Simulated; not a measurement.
Entries from a set of simulations; values are calculated unless marked as measured. Some values are withheld and marked by numbers in brackets.

**Bilayer GeSe: surface electronic structure**

The cell holds 8 atoms: 4 Ge and 4 Se. Its edges and angles: a = 3.820 Å, b = 4.380 Å, c = 23.179 Å, α = 90.0°, β = 90.0°, γ = 90.0°. It derives from GeSe. How the cell was made: sheets cut from a layered crystal; 2 sheets; fields of 0 to 0.4 V/Å follow.; then relaxed. Regions: L1, 2 atoms (1 Se and 1 Ge); L2, 2 atoms (1 Ge and 1 Se); L3, 2 atoms (1 Se and 1 Ge); rest, 2 atoms (1 Se and 1 Ge). Vacuum lies along c.

```xyz
8
Lattice="3.8200 0.0000 0.0000 0.0000 4.3800 0.0000 0.0000 0.0000 23.1788" Properties=species:S:1:pos:R:3
Ge    0.9550    0.4258   15.5648
Se    2.8650    2.1704   15.4634
Se    0.9550    4.3741   13.0904
Ge    2.8650    2.6397   12.9532
Ge    0.9550    1.7403   10.2256
Se    2.8650    0.0059   10.0884
Se    0.9550    2.2096    7.7154
Ge    2.8650    3.9542    7.6140
```

```yaml
method: DFT, PBEsol, plane-wave PAW, default files, scalar-relativistic
program: unnamed code
settings_of_one_run: cutoff 420 eV, 8×6×1 k-mesh, Fermi-Dirac occupations, smearing width 0.02 eV, photon energies (21.2, 40.8, 150, 1486.7, 9251.7) eV, gaussian fwhm 0.3 eV, lorentzian fwhm at zero 0.2 eV, lorentzian slope 0.08 eV per eV, sample temperature 77 K, light linear, emission gaussian fwhm 0.8 eV, emission angle 30 deg from the normal, DOS method Gaussian, spectral half width 0.1 eV, supercell matrix ([1, 0, 0], [0, 1, 0], [0, 0, 1]), primitive lattice ([3.82, 0.0, 0.0], [0.0, 4.38, 0.0], [0.0, 0.0, 23.17882]) Å, paw, PAW set soft 2
cost: 7 runs, 8.2 min in all on 4 threads of Intel Xeon at 2.50GHz (Skylake/Cascade Lake), shared host (the runs of this entry)
notes: At 1486.7 eV the valence spectrum has its highest listed peaks within 13 eV at 1.5 eV (Se 4p), 2.0 eV (Se 4p), 7.9 eV (Ge 4s) and 13.0 eV (Se 4s), and the deeper Ge 3d line at 24.5 eV is higher still (without the spin–orbit splitting that a measurement shows). The affinity uses the Kohn–Sham gap, which is too small, so the true affinity is lower and the true ionisation potential usually higher.
ionisation_potential: [1]
electron_affinity_kohn_sham: 3.74 eV
```

## Bilayer GaSe: surface electronic structure

The cell holds 8 atoms: 4 Se and 4 Ga. Cell: a = 3.742 Å, b = 3.742 Å, c = 27.735 Å, α = 90.0°, β = 90.0°, γ = 120.0°. It derives from GaSe. How the cell was made: sheets cut from a layered crystal; 2 sheets; fields of 0 to 0.4 V/Å follow.; then relaxed. Regions: L1, 1 atom (1 Se); L2, 1 atom (1 Ga); L3, 1 atom (1 Ga); rest, 5 atoms (3 Se and 2 Ga). Vacuum lies along c.

```xyz
8
Lattice="3.7420 0.0000 0.0000 -1.8710 3.2407 0.0000 0.0000 0.0000 27.7352" Properties=species:S:1:pos:R:3
Se    0.0000    2.1604   20.0993
Ga    1.8710    1.0802   18.9365
Ga    1.8710    1.0802   16.5244
Se    0.0000    2.1604   15.3645
Se    1.8710    1.0802   12.3707
Ga    0.0000    2.1604   11.2108
Ga    0.0000    2.1604    8.7987
Se    1.8710    1.0802    7.6359
```

```yaml
method: DFT, PBEsol, plane-wave PAW, default files, scalar-relativistic
program: unnamed code
settings_of_one_run: cutoff 420 eV, 12×12×1 k-mesh, Fermi-Dirac occupations, smearing width 0.02 eV, photon energies (21.2, 40.8, 60, 1486.7, 8047.8) eV, gaussian fwhm 0.45 eV, lorentzian fwhm at zero 0.2 eV, lorentzian slope 0.05 eV per eV, sample temperature 300 K, light linear, analyser angle 30 deg from the beam (unpolarised) or the polarisation (linear), emission gaussian fwhm 0.5 eV, emission angle 60 deg from the normal, DOS method Gaussian, spectral half width 0.05 eV, supercell matrix ([1, 0, 0], [0, 1, 0], [0, 0, 1]), primitive lattice ([3.742, 0.0, 0.0], [-1.871, 3.240667, 0.0], [0.0, 0.0, 27.7352]) Å, paw, PAW set soft 2
cost: 7 runs, 6.6 min in all on 4 threads of Intel Xeon at 2.50GHz (Skylake/Cascade Lake), shared host (the runs of this entry)
notes: The program’s warnings: xc potential rough in thin density. At 1486.7 eV the valence spectrum has its highest listed peaks within 13 eV at 2.1 eV (Se 4p) and 6.6 eV (mixed, Ga 4s leading), and the deeper Ga 3d line at 14.6 eV is higher still (without the spin–orbit splitting that a measurement shows). The affinity uses the Kohn–Sham gap, which is too small, so the true affinity is lower and the true ionisation potential usually higher.
ionisation_potential: 5.38 eV
electron_affinity_kohn_sham: 3.91 eV
```

The valence top of bilayer GaSe lies 5.38 eV below the vacuum and the lowest empty level 3.91 eV. The gap on the path is indirect, from a point between K and Γ to Γ.

### Bands by layer and vacuum level of trilayer GeS

The cell holds 12 atoms: 6 Ge and 6 S. Its edges and angles: a = 3.646 Å, b = 4.299 Å, c = 28.162 Å, α = 90.0°, β = 90.0°, γ = 90.0°. It derives from GeS. How the cell was made: sheets cut from a layered crystal; 3 sheets; fields of 0 to 0.4 V/Å follow.; then relaxed. Regions: L1, 2 atoms (1 S and 1 Ge); L2, 2 atoms (1 Ge and 1 S); L3, 2 atoms (1 S and 1 Ge); mid, 2 atoms (1 S and 1 Ge); rest, 4 atoms (2 Ge and 2 S). Vacuum lies along c.

```xyz
12
Lattice="3.6460 0.0000 0.0000 0.0000 4.2990 0.0000 0.0000 0.0000 28.1620" Properties=species:S:1:pos:R:3
Ge    2.7345    2.6732   20.3881
S     0.9115    4.2934   20.1521
S     2.7345    2.1567   18.0466
Ge    0.9115    0.5430   17.7866
Ge    2.7345    3.7528   15.4217
S     0.9115    2.1664   15.1126
S     2.7345    0.0169   13.0495
Ge    0.9115    1.6033   12.7403
Ge    2.7345    2.6925   10.3755
S     0.9115    4.3062   10.1154
S     2.7345    2.1439    8.0100
Ge    0.9115    0.5237    7.7739
```

```yaml
method: DFT, PBEsol, plane-wave PAW, default files, scalar-relativistic
program: unnamed code
settings_of_one_run: cutoff 420 eV, 8×6×1 k-mesh, Fermi-Dirac occupations, smearing width 0.02 eV, photon energies (21.2, 60, 900, 1486.7, 5950) eV, gaussian fwhm 0.2 eV, lorentzian fwhm at zero 0.05 eV, lorentzian slope 0.03 eV per eV, sample temperature 77 K, light unpolarised, analyser angle 54.7 deg from the beam (unpolarised) or the polarisation (linear), emission gaussian fwhm 0.2 eV, emission angle 75 deg from the normal, DOS method Gaussian, spectral half width 0.05 eV, supercell matrix ([1, 0, 0], [0, 1, 0], [0, 0, 1]), primitive lattice ([3.646, 0.0, 0.0], [0.0, 4.299, 0.0], [0.0, 0.0, 28.16204]) Å, paw, PAW set soft 2
cost: 7 runs, 12 min in all on 4 threads of Intel Xeon at 2.50GHz (Skylake/Cascade Lake), shared host (the runs of this entry)
notes: The affinity uses the Kohn–Sham gap, which is too small, so the true affinity is lower and the true ionisation potential usually higher.
ionisation_potential: [2]
electron_affinity_kohn_sham: [3]
```

## Monolayer T-PtSe2: surface electronic structure

The cell holds 3 atoms: 2 Se and 1 Pt. Cell: a = 3.724 Å, b = 3.724 Å, c = 17.531 Å, α = 90.0°, β = 90.0°, γ = 120.0°. It derives from PtSe2. How the cell was made: sheets cut from a layered crystal; 1 sheet; fields of 0 to 0.4 V/Å follow.; then relaxed. Regions: L1, 1 atom (1 Se); L2, 1 atom (1 Pt); L3, 1 atom (1 Se). Vacuum lies along c.

```yaml
method: DFT, PBEsol, plane-wave PAW, default files, scalar-relativistic
program: unnamed code
settings_of_one_run: cutoff 420 eV, 12×12×1 k-mesh, Fermi-Dirac occupations, smearing width 0.02 eV, photon energies (21.2, 60, 1486.7, 5414.7, 8047.8) eV, gaussian fwhm 0.35 eV, lorentzian fwhm at zero 0.2 eV, lorentzian slope 0.08 eV per eV, sample temperature 20 K, light unpolarised, analyser angle 45 deg from the beam (unpolarised) or the polarisation (linear), emission gaussian fwhm 0.2 eV, emission angle 75 deg from the normal, DOS method Gaussian, spectral half width 0.15 eV, supercell matrix ([1, 0, 0], [0, 1, 0], [0, 0, 1]), primitive lattice ([3.724, 0.0, 0.0], [-1.862, 3.225079, 0.0], [0.0, 0.0, 17.531]) Å, paw, PAW set soft 2
cost: 7 runs, 2.1 min in all on 4 threads of Intel Xeon at 2.50GHz (Skylake/Cascade Lake), shared host (the runs of this entry)
notes: The program’s warnings: xc potential rough in thin density. Spin–orbit coupling is left out, which matters for the heavy atoms here. The affinity uses the Kohn–Sham gap, which is too small, so the true affinity is lower and the true ionisation potential usually higher.
ionisation_potential: [4]
electron_affinity_kohn_sham: [5]
```

Q: Give the missing entries.

[1] ionisation potential (GeSe): 4.56 eV. The valence top of bilayer GeSe lies 4.56 eV below the vacuum and the lowest empty level 3.74 eV.
[2] ionisation potential (GeS): 4.97 eV. The valence top of trilayer GeS lies 4.97 eV below the vacuum and the lowest empty level 3.64 eV.
[3] electron affinity (Kohn–Sham) (GeS): 3.64 eV. The valence top of trilayer GeS lies 4.97 eV below the vacuum and the lowest empty level 3.64 eV.
[4] ionisation potential (PtSe2): 5.73 eV. The valence top of monolayer T-PtSe2 lies 5.73 eV below the vacuum and the lowest empty level 4.36 eV.
[5] electron affinity (Kohn–Sham) (PtSe2): 4.36 eV. The valence top of monolayer T-PtSe2 lies 5.73 eV below the vacuum and the lowest empty level 4.36 eV.

[Logs are printed without paths, hosts, clocks, repeated set-up lines and the standing remarks that a program may print on its own settings, such as how far it seeks lower states.]

[Hosts, paths, dates, database ids (printed as entryN), source tags and the programs' standing remarks are cut or masked in the printed files.]

[Maps of the electrostatic potential energy from the program leave out the sawtooth potential of an applied field or a dipole correction, so their vacuum need not be flat; work functions include it.]
